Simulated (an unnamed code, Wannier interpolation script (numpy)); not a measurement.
# FeCo: Hall response under strain

How sensitive is the Hall response of FeCo to the lattice?

Method: PBE, plane waves, spinors with spin–orbit coupling; Wannier interpolation on the unnamed code's states.

Most raw output is cut from this account.

## 1. The structure

The structure is cubic, space group Pm-3m (No. 221). Conventional cell: a = 2.857 Å, b = 2.857 Å, c = 2.857 Å, α = 90.00°, β = 90.00°, γ = 90.00°. Nearest to Fe lie 8 Co at 2.47 Å. Nearest to Co lie 8 Fe at 2.47 Å. Farther neighbours are not listed.

Coordinates:

```cif
data_structure
_symmetry_space_group_name_H-M 'P 1'
_symmetry_Int_Tables_number 1
_cell_length_a 2.8570
_cell_length_b 2.8570
_cell_length_c 2.8570
_cell_angle_alpha 90.000
_cell_angle_beta 90.000
_cell_angle_gamma 90.000
_cell_volume 23.32
loop_
_atom_site_label
_atom_site_type_symbol
_atom_site_fract_x
_atom_site_fract_y
_atom_site_fract_z
_atom_site_occupancy
Fe1 Fe 0.50000 0.50000 0.50000 1
Co2 Co 0.00000 0.00000 0.00000 1
```

The cell is taken from the Crystallography Open Database. 

## 2. Self-consistent run, the unnamed code

Without spin–orbit coupling the anomalous Hall conductivity of a collinear magnet vanishes, so the run uses two-component states. It also sets the energy scale for the windows of the Wannier step. With the coupling on, the direction of the moments lowers the symmetry and decides which components may be finite. A path through the zone is solved too, as a test for the model.

Starting order: parallel moments, majority spin along (0.00, 0.00, 1.00).

Input file input.yaml:

```yaml
crystal:
  lattice:
    - [2.857, 0.0, 0.0]
    - [0.0, 2.857, 0.0]
    - [0.0, 0.0, 2.857]
  atoms:
    - { symbol: Fe, position: [0.5, 0.5, 0.5], spin: 2.8, spin_axis: [0.0, 0.0, 1.0] }
    - { symbol: Co, position: [0.0, 0.0, 0.0], spin: 2.0, spin_axis: [0.0, 0.0, 1.0] }
kpoints:
  mp_grid: { grid: [7, 7, 7] }
  band_path:
    path:
      - [0.0, 0.0, 0.0]
      - [0.0, 0.5, 0.0]
      - [0.5, 0.5, 0.0]
      - [0.0, 0.0, 0.0]
      - [0.5, 0.5, 0.5]
      - [0.0, 0.5, 0.0]
    npoints: 15
scf:
  occupations: { method: fermi_dirac, width: 0.05 }
  n_extra_bands: 21
  max_iter: 120
hamiltonian:
  xc: pbe
  pseudopotentials: { kind: nc_fr }
magnetization:
  noncollinear: true
  spin_orbit: true
basis:
  ecutwfc: 1040.0
output:
  write_bands: true
  eigenvalues: true
checkpoint:
  write: ck
```

Command:

```
> dft run input.yaml --threads 2 --pin off --max-ram 5120MiB --backend cpu --events-out ev --progress --plain --runs-dir out
```

Wall time 46 s (2 threads of Arm Neoverse V2, shared host); peak memory 0.55 GiB; 92 s of CPU time.

This step gave:

```yaml
fermi_energy: 18.41 eV
magnetization: 4.552 μB
```

The run ends ferromagnetic, in the typed pattern.

The cutoff lies under the one recommended for these potentials, to save time; total energies need not be converged at it.

## 3. Overlaps and projections

Hall sums need up to millions of k-points, far too many to solve directly. Wannier functions carry the Hamiltonian from a coarse mesh to any point. States in the frozen window are kept exactly on the mesh, and the wide outer window gives the s and p orbitals states to project on.

Trial orbitals: Fe 4s, Fe 4p, Fe 3d, Co 4s, Co 4p and Co 3d (36 spinor functions). The windows are counted from the Fermi energy of the run before: outer to 48.0 eV above it, frozen to 3.0 eV.

input.yaml, the sections that differ from step 2:

```yaml
kpoints:
  mp_grid: { grid: [7, 7, 7] }
checkpoint:
  read: ck
  post_process_only: true
output:
  wannier:
    kmesh: [5, 5, 5]
    projections:
      - { species: Fe, l: s, shell: 4 }
      - { species: Fe, l: p, shell: 4 }
      - { species: Fe, l: d, shell: 3 }
      - { species: Co, l: s, shell: 4 }
      - { species: Co, l: p, shell: 4 }
      - { species: Co, l: d, shell: 3 }
    seedname: w
    disentanglement:
      window: [9.17, 66.41]
      frozen_window: [9.17, 21.41]
      conv_tol: 1.0e-07
      mix: 1.0
    minimise: true
    conv_tol: 1.0e-05
    max_iter: 1500
    write_tb: true
    ahc: { kmesh: [15, 15, 15], sigma_tolerance_s_per_cm: 10.0 }
# crystal, scf, hamiltonian, magnetization, basis: as in step 2
```

It took 2.7 min on 2 threads; peak memory 1.4 GiB.

Read from the output:

- gauge-invariant spread: 20.05 Å²
- total spread: 24.80 Å²
- line searches of the spread: 30
- subspace iterations: 45
- mean miss of frozen states between mesh points: 0.004687 eV

The run warns that some states missed the solver's threshold; the test on the path below shows whether that reached the model.

## 4. Interpolation on dense meshes

Now the model is summed over the zone. Several meshes show the convergence; the finer ones use the symmetry of the state to skip equivalent points.

A script picks the subspace from the projections, lowers the spread by a short descent, and takes spin and orbital operators from the orthonormalised projections. Pairs of states closer than 0.02 eV are damped in the spin and orbital sums (the key broadening serves the optics alone). Meshes are rounded to multiples of the Wannier mesh, and the results are averaged over the point group, which imposes its zeros and equalities. The tops of the windows are set anew from the energies on the Wannier mesh. Vectors are given as (σ_yz, σ_zx, σ_xy). The axis is that of the majority spin, which the programs print as a positive magnetization (up less down electrons); the magnetic moment of electrons points against their spin, so papers that count along it give the other sign.

Input file berry.in:

```
seed = w
model = projections
fermi_energy = 18.41393
temperature = 100
threads = 2
electrons = 17
moments = 0.000 -0.000 2.747  -0.000 -0.000 1.787
meshes = 15 15 15  35 35 35  55 55 55
reduce_mesh = true
outer_window = 9.17 66.16
frozen_window = 9.17 21.41
subspace_iterations = 15
spread_steps = 150
start = atomic
broadening = 0.1
plane = -0.5 -0.0 -0.5  1 0 0  0 0 1
plane_points = 61
node_window = 0.2
node_mesh = 14
tight_binding_limit = true
bands_file = bands.tsv
path = 0 0 0  0 0.5 0  0.5 0.5 0  0 0 0  0.5 0.5 0.5  0 0.5 0
check_window = 1.5
```

Command:

```
> python berry.py berry.in
```

Wall time 63 s (2 threads); peak memory 0.58 GiB; 1.7 min of CPU time.

The model follows the run's bands within 1.5 eV of the Fermi energy to 5.4 meV r.m.s. and 39 meV at worst, inside the 50 and 400 meV that were set as limits.

On the meshes from coarse to fine the Hall conductivity along the spin axis at 100 K reads -248, -256 and -279 S/cm. The last step changes it by about 8 %.

On the meshes from coarse to fine the spin Hall component z:xy at 100 K reads 28, -22 and -8 (hbar/e) S/cm. The value is small, and the last step changes it by about 14.

T = 100 K, mesh [55, 55, 55]. Anomalous Hall conductivity, xy against shift of the Fermi energy, zero at the neutral filling:

| shift of the Fermi energy (eV) | anomalous Hall conductivity, xy (S/cm) |
| --- | --- |
| -1.50 | 781 |
| -1.40 | -28.6 |
| -1.35 | -137 |
| -1.25 | -409 |
| -1.20 | -128 |
| -1.10 | -697 |
| -1.00 | -402 |
| -0.95 | -2368 |
| -0.85 | -83.5 |
| -0.75 | -101 |
| -0.70 | -127 |
| -0.60 | -143 |
| -0.55 | -116 |
| -0.45 | -133 |
| -0.35 | -109 |
| -0.30 | -122 |
| -0.20 | -250 |
| -0.10 | -206 |
| -0.05 | -227 |
| 0.00 | -279 |
| 0.05 | -323 |
| 0.10 | -261 |
| 0.20 | -114 |
| 0.30 | -413 |
| 0.35 | -544 |
| 0.45 | -723 |
| 0.55 | -712 |
| 0.60 | -173 |
| 0.70 | -105 |
| 0.75 | 126 |
| 0.85 | 365 |
| 0.95 | 90 |
| 1.00 | -638 |
| 1.10 | -50.4 |
| 1.20 | 521 |
| 1.25 | 433 |
| 1.35 | -15.8 |
| 1.40 | -109 |
| 1.50 | -190 |

T = 100 K, mesh [55, 55, 55]. Table of spin Hall conductivity, z:xy by shift of the Fermi energy, zero at the neutral filling:

```
shift of the Fermi energy (eV)  spin Hall conductivity, z:xy ((hbar/e) S/cm)
                         -1.50                                           214
                         -1.35                                           147
                         -1.20                                           116
                         -1.05                                           330
                         -0.95                                           403
                         -0.80                                          31.6
                         -0.65                                          14.1
                         -0.50                                          38.2
                         -0.35                                          42.1
                         -0.20                                         -32.4
                         -0.05                                         -14.3
                          0.00                                          -8.4
                          0.05                                         -12.8
                          0.20                                           185
                          0.35                                           3.7
                          0.50                                          23.5
                          0.65                                           175
                          0.80                                           478
                          0.95                                           351
                          1.05                                           170
                          1.20                                           135
                          1.35                                           188
                          1.50                                           317
```

## 5. Self-consistent run, the unnamed code

The cell is changed (axial strain +0.040, counted from the unstrained cell), and the chain is run anew.

Starting order: parallel moments, majority spin along (0.00, 0.00, 1.00).

The cell differs from the one that the last finished run ended in (a 2.857 → 2.802 Å, b 2.857 → 2.802 Å, c 2.857 → 2.971 Å).

input.yaml, the sections that differ from step 3:

```yaml
crystal:
  lattice:
    - [2.80151899, 0.0, 0.0]
    - [0.0, 2.80151899, 0.0]
    - [0.0, 0.0, 2.97128]
  atoms:
    - { symbol: Fe, position: [0.5, 0.5, 0.5], spin: 2.8, spin_axis: [0.0, 0.0, 1.0] }
    - { symbol: Co, position: [0.0, 0.0, 0.0], spin: 2.0, spin_axis: [0.0, 0.0, 1.0] }
kpoints:
  mp_grid: { grid: [8, 8, 7] }
  band_path:
    path:
      - [0.0, 0.0, 0.0]
      - [0.0, 0.5, 0.0]
      - [0.5, 0.5, 0.0]
      - [0.0, 0.0, 0.0]
      - [0.0, 0.0, 0.5]
      - [0.0, 0.5, 0.5]
    npoints: 15
output:
  write_bands: true
  eigenvalues: true
checkpoint:
  write: ck
# scf, hamiltonian, magnetization, basis: as in step 3
```

Command:

```
> dft run input.yaml --threads 2 --pin off --max-ram 5120MiB --backend cpu --events-out ev --progress --plain --runs-dir out
```

Elapsed: 63 s, on 2 threads; peak memory 0.59 GiB.

Read from the output:

```
Fermi energy  : 18.36 eV
magnetization : 4.588 μB
```

The run ends ferromagnetic, in the typed pattern.

## 6. The Wannier set

The Wannier step is made anew for this run.

Trial orbitals: Fe 4s, Fe 4p, Fe 3d, Co 4s, Co 4p and Co 3d (36 spinor functions). The windows are counted from the Fermi energy of the run before: outer to 48.0 eV above it, frozen to 3.0 eV.

input.yaml, the sections that differ from step 5:

```yaml
kpoints:
  mp_grid: { grid: [8, 8, 7] }
checkpoint:
  read: ck
  post_process_only: true
output:
  wannier:
    kmesh: [5, 5, 5]
    projections:
      - { species: Fe, l: s, shell: 4 }
      - { species: Fe, l: p, shell: 4 }
      - { species: Fe, l: d, shell: 3 }
      - { species: Co, l: s, shell: 4 }
      - { species: Co, l: p, shell: 4 }
      - { species: Co, l: d, shell: 3 }
    seedname: w
    disentanglement: { window: [9.15, 66.36], frozen_window: [9.15, 21.36] }
# crystal, scf, hamiltonian, magnetization, basis: as in step 5
```

Run time: 89 s. Hardware: 2 threads; peak memory 1.4 GiB; 2.9 min of CPU time.

The run warns that some states missed the solver's threshold; the test on the path below shows whether that reached the model.

The run wrote the overlaps, projections and energies for the next step.

## 7. Interpolation on dense meshes

The script again builds its own model from the overlaps and sums it.

Input file berry.in:

```
seed = w
model = projections
fermi_energy = 18.35658
temperature = 100
threads = 2
electrons = 17
moments = 0.000 -0.000 2.770  0.000 -0.000 1.788
meshes = 15 15 15  35 35 35  55 55 55
reduce_mesh = true
outer_window = 9.15 66.21
frozen_window = 9.15 21.36
subspace_iterations = 15
spread_steps = 150
start = atomic
l_leaves_out = 2 5  # p shells of the metals
broadening = 0.2
plane = -0.5 -0.0 -0.5  1 0 0  0 0 1
plane_points = 61
node_window = 0.2
node_mesh = 14
tight_binding_limit = true
bands_file = bands.tsv
path = 0 0 0  0 0.5 0  0.5 0.5 0  0 0 0  0 0 0.5  0 0.5 0.5
check_window = 1.5
```

Command:

```
> python berry.py berry.in
```

Wall time 71 s (2 threads); peak memory 0.57 GiB; 1.8 min of CPU time.

Counting electrons on the dense mesh moves the Fermi energy by +21 meV from the typed one; the mesh and smearing of the self-consistent run and the miss of the model all enter. All sums of the script use the moved value.

The model follows the run's bands within 1.5 eV of the Fermi energy to 6.0 meV r.m.s. and 30 meV at worst, inside the 50 and 400 meV that were set as limits.

On the meshes from coarse to fine the Hall conductivity along the spin axis at 100 K reads -356, -386 and -430 S/cm. The last step changes it by about 10 %, so the sum is not converged.

On the meshes from coarse to fine the spin Hall component z:xy at 100 K reads -3, -56 and -39 (hbar/e) S/cm. The last step changes it by about 43 %, so the sum is not converged.

## 8. The other members

The remaining members follow the same steps, on meshes that follow the cell. Their meshes and the values on the three meshes of the zone sum are listed; a run whose values don't stand shows the reason.

```csv
run,SCF mesh,Wannier mesh,finest sum,net moment (μB),"Hall value where the run is magnetic, else spin Hall, on the three meshes"
axial strain -0.020,7×7×8,5×5×5,55×55×55,4.54,"-422, -1574, -252"
volume strain -0.030,7×7×7,5×5×5,55×55×55,4.54,"-180, -398, 188"
volume strain +0.030,7×7×7,5×5×5,55×55×55,4.57,"-240, -230, -243"
```

## 9. Side by side

```csv
run,Hall conductivity along the spin axis (S/cm),spin Hall conductivity ((hbar/e) S/cm),"miss along the path near the Fermi energy, r.m.s. (eV)",core-minutes
unstrained,-279,-8,0.00536,9.1
axial strain +0.040,-430,-39,0.00604,7.4
axial strain -0.020,-252,-3,0.00665,8.2
volume strain -0.030,188,9,0.00819,7.5
volume strain +0.030,-243,-24,0.00565,7.4
```

The runs together. Table of anomalous Hall conductivity by shift of the Fermi energy, zero at the neutral filling:

```csv
shift of the Fermi energy (eV),unstrained (S/cm),axial strain +0.040 (S/cm),axial strain -0.020 (S/cm),volume strain -0.030 (S/cm),volume strain +0.030 (S/cm)
-1.4,-28.6,-455,258,-208,-186
-1.2,-128,-963,-295,-559,-553
-1.0,-402,-677,252,-612,-92.3
-0.8,-9.9,-41,-173,-170,-162
-0.6,-143,-114,-174,-93.5,-86.5
-0.4,-131,-160,-93.1,-93.6,-118
-0.2,-250,-110,-194,-213,-204
0.0,-279,-430,-252,187,-243
0.2,-114,-220,97.5,-127,-31.8
0.4,-863,-12.4,-536,-943,-735
0.6,-173,-385,-276,-235,-334
0.8,685,903,-447,342,505
1.0,-638,1301,148,-330,84.6
1.2,521,-55.2,130,187,628
1.4,-109,334,-16.2,156,1.20
```

## 10. Summary of results

```json
{"Hall conductivity along the spin axis, unstrained": "-279 S/cm, in doubt", "Hall conductivity along the spin axis, axial strain +0.040": "-430 S/cm, in doubt", "Hall conductivity along the spin axis, axial strain -0.020": "-252 S/cm, in doubt", "Hall conductivity along the spin axis, volume strain -0.030": "188 S/cm, in doubt", "Hall conductivity along the spin axis, volume strain +0.030": "-243 S/cm"}
```

What this shows: The Hall conductivity along the spin axis spans -430 to 188, but some of these values are in doubt, so no trend is shown. Atoms moved with the cell and were not relaxed. In doubt for unstrained: the Hall value (on a common mesh another Wannier model of this state gives 667 against -256 for one component) and the spin Hall value (the coarsest mesh lies far off, so two meshes alone agree; on the coarsest mesh the averaging over the point group removed a part that isn't small against it). In doubt for axial strain +0.040: the Hall value (not converged in the mesh) and the spin Hall value (not converged in the mesh; on the coarsest mesh the averaging over the point group removed a part that isn't small against it). In doubt for axial strain -0.020: the Hall value (not converged in the mesh) and the spin Hall value (not converged in the mesh; on the coarsest mesh the averaging over the point group removed a part that isn't small against it). In doubt for volume strain -0.030: the Hall value (not converged in the mesh) and the spin Hall value (its sign changes between the meshes; on the coarsest mesh the averaging over the point group removed a part that isn't small against it). In doubt for volume strain +0.030: the spin Hall value (not converged in the mesh; on the coarsest mesh the averaging over the point group removed a part that isn't small against it). The net moments of the self-consistent runs, an atom, are 2.28 μB (unstrained), 2.29 μB (axial strain +0.040), 2.27 μB (axial strain -0.020), 2.27 μB (volume strain -0.030) and 2.28 μB (volume strain +0.030). The last mesh step of the sums reaches 1321 S/cm, and differences under that aren't resolved. The key l_leaves_out is set in some of the runs alone, so the orbital Hall values in their logs rest on different operators. Some of the Wannier steps also ran the program's own minimisation, which adds to their cost and isn't used in the sums. Axial strain changes the main axis by the stated share at fixed volume. Only the intrinsic part is computed; wherever there are carriers, scattering adds side-jump and skew parts of either sign. The typed magnetic state was kept; it was not shown to be the lowest, and a real sample may order otherwise.

[Logs and program files are shortened in this print: banners, set-up blocks, solver, clock and traceback lines can be left out without a mark of their own.]

[Logs are printed without paths, hosts, clocks, repeated set-up lines and the standing remarks that a program may print on its own settings, such as how far it seeks lower states.]

[Hosts, paths, dates, database ids (printed as entryN), source tags and the programs' standing remarks are cut or masked in the printed files.]

[Where a cell is said to come from a database of computed structures, the database is the Materials Project.]

[Lattice constants of own cells that a recipe calls measured were typed without a cited source.]
